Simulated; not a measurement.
# The vacancy V_Li in LiF (Fm-3m) at charge 0, part 2 of 2

Aim: the structure, spin and electronic states of V_Li in LiF (Fm-3m) with charge 0. The model is a cell of 96 host atoms with 1 Li taken out.

Plane-wave PAW DFT, PBEsol; relaxation and single points of a defect supercell.

So far: Starting point; Relaxation, PBEsol.

### Step 3. Single point

Level of this step: plane-wave PAW DFT, PBEsol; single point of a neutral defect supercell on the structure relaxed with PBEsol; PAW set soft_1.

Defect states can disperse in a cell of this size, so the energy is taken again at a 2×2×2 shifted mesh, on the relaxed structure. This run also reports how far each state near the gap is spread, and the spin density at the nuclei.

The sampling is now a 2×2×2 shifted mesh.

The input, q0_M1.point/input.yaml:

```yaml
crystal:
  checkpoint: "../q0_M1.relax_smeared.run"
  host: checkpoint
basis:
  ecutwfc: 420
  xc_grid: 2
hamiltonian:
  xc: pbesol
  pseudopotentials: { kind: paw, paw: { folder: soft_1 }, xc_functional: pbe }
kpoints:
  mp_grid: { grid: [2, 2, 2], shift: [0.5, 0.5, 0.5] }
magnetization:
  spin_polarized: true
  initial_magnetization: 1
  spin_locking: { lock_magnetization: hard }
scf:
  occupations: { method: fermi_dirac, width: 0.01 }
  max_iter: 100
output:
  forces: true
  eigenvalues: true
  charged_corrections:
    epsilon: 2.09
    static_epsilon: 9.46
    defect_position: [0.666667, 0.5, 0.5]
  eigenstates: { localisation: true }
  populations: true
  efg: {}
checkpoint:
  read: "../q0_M1.relax_smeared.run"
  write: "../q0_M1.point.run"
  compress: false
  write_wavefunctions: false
  write_every: 100000
```

The run is started by

```bash
$ dft run input.yaml --threads 4 --pin off --max-ram 7536MiB --backend cpu --events-out ev --progress --plain --runs-dir out
```

Numbers of over 12 decimals in the logs are rounded to 6 here.

Log:

```text
[...]
crystal.checkpoint: the structure is that of <dir>, a `relax` run, at its step 4: its result, under pbesol at a charge of 0 e; 95 atoms read, 0 with a starting moment; crystal.structure_sha256 for this input is
[...]
Crystal: 95 atoms, lattice volume = 771.801 Å³
Basis set: ecut = 420 eV, 15053 PW (Γ), exchange–correlation on 120×160×160 points (8 copies of the dense FFT grid, shifted against one another)
Bands: 334, of which v1, the nominal top of the filled ones, is band 239 counted from 1 (238 counted from 0)
Symmetry: 1 space group operations
[...]
k-points: 4 of 8 (time reversal used)
[...]
Stability of the state it starts from, as read at its close in the collinear treatment: not read negative (Ritz values of 1 − χ₀K, real part plus size of imaginary part, from 1.0 to 1.3, by its mixing steps under no symmetry); [...]
Starting moments: Σ|m| = 1 μB on 95 of 95 sites; this step starts from the density that it was given
[...]
iter 1 solved again at ethr=3.14e-6 eV; its pass at ethr=3.10e-3 eV (dr2=1.50e-2 eV) is discarded
SCF iter   1: F=—  HF=-48105.144944 eV  |F-HF|=—  |Δ(HF+E_count)|=         —  Δρ=1.96e-3 (↑3.91e-5 ↓1.96e-3)  dr2=1.48e-2  dr2_m=6.84e-3  M=1.000 μB ∫|m|=1.066 μB  β_m=0.30  ethr=3.14e-6  ⟨swp⟩=15.2  Hψ=28736  notcnv=0  defer=72
[...]
spin=Collinear: Kerker preconditioning applied to the charge; magnetization (m = ρ↑ − ρ↓) channel mixes plain (no charge-response kernel on spin).
SCF iter   2: F=—  HF=-48105.144180 eV  |F-HF|=—  |Δ(HF+E_count)|=   7.63e-4  Δρ=9.83e-4 (↑1.66e-4 ↓9.83e-4)  dr2=3.63e-3  dr2_m=1.79e-3  M=1.000 μB ∫|m|=1.065 μB  β_m=0.37  ethr=3.10e-6  ⟨swp⟩=1.4  Hψ=3093  notcnv=0  defer=116
[...]
SCF iter  20: F=-48105.145094 eV  HF=-48105.145094 eV  |F-HF|=3.54e-9  |Δ(HF+E_count)|=  4.37e-10  Δρ=3.16e-7 (↑2.18e-7 ↓3.16e-7)  dr2=5.30e-9  dr2_m=1.42e-10  M=1.000 μB ∫|m|=1.064 μB  ethr=1.62e-12  ⟨swp⟩=2.0  Hψ=3917  notcnv=0
SCF 1 converged in 20 iterations: F = -48105.145094 eV  dr2 = 5.30e-9
[...]
SCF converged after 20 iterations
[...]
Magnetization: 1.0000 μB (239.0000 up, 238.0000 down)
Absolute magnetization: 1.0640 μB (∫|ρ↑−ρ↓|, with the PAW one-centre terms)
[...]
Per-site moments (μB) at R_I (Å): [(-3.699132600030078e-6, 0.823579), (0.00576541, 0.816977), (7.40322554951816e-6, 0.821288), [... 92 left out ...]
Free energy (F): -48105.145094 eV
[...]
Internal energy: -48105.132863 eV  (E = F + TS)
E sigma→0 (E₀):  -48105.138978 eV
Entropy (-TS):   -0.012231 eV (-0.129 meV/atom)
Fermi energy:    0.912629 (↑ 5.490414, ↓ 0.912592) eV
[...]
--- Forces (eV/Å), atoms counted from 1 ---
  atom   1  Li    -0.00299022    -0.00978171    -0.00954387
  atom   2  F     -0.00496479    -0.00503331    -0.00718067
  [... 43 atoms left out ...]
  atom  46  F     -0.00205212    -0.00831977     0.00754628
  [... 5 atoms left out ...]
  atom  52  F     -0.00141709     0.00896951    -0.00517107
  [... 1 atom left out ...]
  atom  54  F     -0.02079318    -0.00084549     0.00129081
  atom  55  Li    -0.00177708     0.00054390    -0.00534128
  [... 5 atoms left out ...]
  atom  61  Li     0.00306451    -0.00073174    -0.00121556
  [... 14 atoms left out ...]
  atom  76  F      0.02097158    -0.00033690     0.00101714
  [... 1 atom left out ...]
  atom  78  F      0.00398610    -0.00905155     0.00938434
  atom  79  Li    -0.00120851     0.00468856    -0.00988299
  [... 4 atoms left out ...]
  atom  84  F      0.00340937     0.00586411    -0.00781480
  [... 5 atoms left out ...]
  atom  90  Li     0.00021299    -0.00817449     0.00824980
  [... 5 atoms left out ...]
  max |Σ_I F_I| component: 5.06e-7 eV/Å
--- PAW observables at the nuclei: V_zz in 10²¹ V/m², potentials from the cell's mean, atoms counted from 1 ---
  [... 90 lines on atoms farther from the defect left out ...]
  atom  46  F  V_zz =    +1.052141   η = 0.6588   by run symmetry: allowed
            electrostatic potential = -734.672165 V   contact ρ = 3115.471098 e/Å³   contact ρ_s (e/Å³): all electrons +0.014862, valence +0.146417
  [... 10 lines on atoms farther from the defect left out ...]
  atom  52  F  V_zz =    +0.904105   η = 0.7658   by run symmetry: allowed
[...]
atom  54  F  V_zz =    -0.668336   η = 0.8089   by run symmetry: allowed
[...]
atom  55  Li V_zz =    +0.016728   η = 0.7599   by run symmetry: allowed
[...]
atom  61  Li V_zz =    +0.017199   η = 0.7451   by run symmetry: allowed
[...]
atom  76  F  V_zz =    -0.681395   η = 0.8347   by run symmetry: allowed
[...]
atom  78  F  V_zz =    +0.943150   η = 0.7369   by run symmetry: allowed
[...]
atom  79  Li V_zz =    +0.017688   η = 0.6877   by run symmetry: allowed
[...]
atom  84  F  V_zz =    +0.902394   η = 0.7606   by run symmetry: allowed
[...]
atom  90  Li V_zz =    +0.017302   η = 0.7054   by run symmetry: allowed
[...]
--- Band table (eV; the first three rows and the last of 8) ---
[...]
[... further k-points left out ...]
--- Löwdin populations: 95 sites ---
  site symbol       q [e]    m [muB]
     0     Li      2.2211    -0.0002
     1      F      7.7154     0.0062
  [... 43 atoms left out ...]
    45      F      7.6721     0.0776
  [... 5 atoms left out ...]
    51      F      7.6748     0.0741
  [... 1 atom left out ...]
    53      F      7.6782     0.0696
    54     Li      2.2182    -0.0007
  [... 5 atoms left out ...]
    60     Li      2.2182    -0.0007
  [... 14 atoms left out ...]
    75      F      7.6779     0.0700
  [... 1 atom left out ...]
    77      F      7.6739     0.0752
    78     Li      2.2181    -0.0008
  [... 4 atoms left out ...]
    83      F      7.6746     0.0743
  [... 5 atoms left out ...]
    89     Li      2.2181    -0.0007
  [... 5 atoms left out ...]
  spilling = 0.005793 (of n_electrons = 477.000000)
```

Run time: 4.6 min. Hardware: 4 threads of Arm Neoverse V2, shared host; peak memory 5 GiB; 17 min of CPU time.

In the SCF lines HF is the Harris–Foulkes energy and dr2 the Hartree energy of the density residual, in eV; the loop may stop once dr2 is under the threshold and the program's other checks hold. Hψ counts applications of the Hamiltonian.

Under PBEsol at a 2×2×2 shifted mesh the largest force component on this structure is 0.02 eV/Å.

States next to the filling edge at the first k-point, on the run's own zero (eigenstates.tsv). The participation number counts the atoms that a state is spread over, of 95; bands count from 0.

```
spin  band  energy (eV)  occupation  participation  largest share on  share
down   233        0.801        1.00           26.3               F84   0.07
down   234        0.811        1.00           42.4               F64   0.04
down   235        0.878        0.97           17.4               F54   0.15
down   236        0.907        0.64           23.3               F76   0.11
down   237        0.909        0.58           17.9               F46   0.12
down   238        0.921        0.31           31.4               F46   0.07
down   239       10.124        0.00           94.8               Li1   0.01
down   240       11.072        0.00           94.6              Li43   0.01
down   241       11.306        0.00           81.2               F54   0.02
down   242       11.319        0.00           79.4              Li49   0.02
down   243       11.454        0.00           81.0               F95   0.02
  up   233        0.745        1.00           37.2               F54   0.07
  up   234        0.771        1.00           42.7               F84   0.03
  up   235        0.788        1.00           33.0               F76   0.09
  up   236        0.817        1.00           41.8               F52   0.05
  up   237        0.832        1.00           42.4               F54   0.05
  up   238        0.852        1.00           45.3               F84   0.04
  up   239       10.119        0.00           94.8               Li1   0.01
  up   240       11.066        0.00           94.7              Li43   0.01
  up   241       11.297        0.00           80.6               F54   0.02
  up   242       11.313        0.00           79.6              Li49   0.02
  up   243       11.447        0.00           81.1               F95   0.02
```

Löwdin populations of the atoms near the centre, and their excess over far atoms of the same element, which can also hold differences between inequivalent host sites (the log counts sites from 0):

```csv
atom,distance from the centre (Å),electrons,excess
F84,2.11,7.675,-0.038
F78,2.11,7.674,-0.039
F46,2.11,7.672,-0.041
F52,2.11,7.675,-0.038
F54,2.11,7.678,-0.035
F76,2.12,7.678,-0.035
Li90,2.75,2.218,-0.003
Li79,2.75,2.218,-0.003
```

The largest moments in the atoms' spheres: F46 0.07, F78 0.07, F84 0.07, F52 0.07, F76 0.06, F54 0.06 μB.

Contact couplings A = (2/3) μ0 ge μB gN μN ρs / (2S h), for each element's most abundant magnetic isotope:

```
atom  isotope  distance from the centre (Å)  contact spin density (e/Å³)  A (MHz)
 F46      19F                          2.11                       0.0149      9.3
 F78      19F                          2.11                       0.0143      8.9
 F84      19F                          2.11                       0.0142      8.8
 F52      19F                          2.11                       0.0141      8.8
 F76      19F                          2.12                       0.0135      8.4
 F54      19F                          2.11                       0.0134      8.4
 F14      19F                          4.48                      0.00392      2.4
 F20      19F                          4.48                      0.00381      2.4
 F40      19F                          4.49                      0.00360      2.2
 F58      19F                          4.49                      0.00347      2.2
```

### Step 4. What came out

* charge: 0
* total moment: 1.00 μB, locked in the input
* energy gained in the first finished relaxation of this state as set up: 0.88 eV, from the randomly displaced start
* largest displacement from the ideal sites: 0.11 Å
* atoms nearest to the centre: F 2.11, F 2.11, F 2.11, F 2.11, F 2.11, F 2.12 Å
* states at the filling edge: filled in part
* largest moment in an atom's sphere: 0.07 μB on F46; 4 others come within a tenth of that

What this shows: At charge 0 the cell relaxes by 0.88 eV from its start (a figure that depends in part on that start) in its first finished relaxation; after the last one (PBEsol) atoms stand up to 0.11 Å from the ideal sites. place-levels (PBEsol) holds charge 0 at 1 μB, and puts (+1/0) at 0.00 eV (with band filling) and (0/−1) at 0.29 eV above the valence top, with a gap of 9.06 eV. The energy fell by 0.880 eV from the randomly displaced start; against the sites as typed, F76 ends farthest off, by 0.11 Å, once the mean shift is taken out. Under PBEsol at a 2×2×2 shifted mesh, some levels at the filling edge are filled in part, under a smearing of 0.01 eV. Fixed occupations did not converge here, and a width of 0.01 eV did. Limits: the images are only 8.5 Å apart; PBEsol makes the gap too small and tends to spread out bound carriers.

[Logs are printed without paths, hosts, clocks, repeated set-up lines and the standing remarks that a program may print on its own settings, such as how far it seeks lower states.]

[Hosts, paths, dates, database ids (printed as entryN), source tags and the programs' standing remarks are cut or masked in the printed files.]

[A defect's name tells the site on which it was built; relaxed atoms can leave that site.]

[For some hosts the program warned that the k-mesh of the response run may be too coarse for force constants and the static dielectric constant; such warnings are not shown here.]
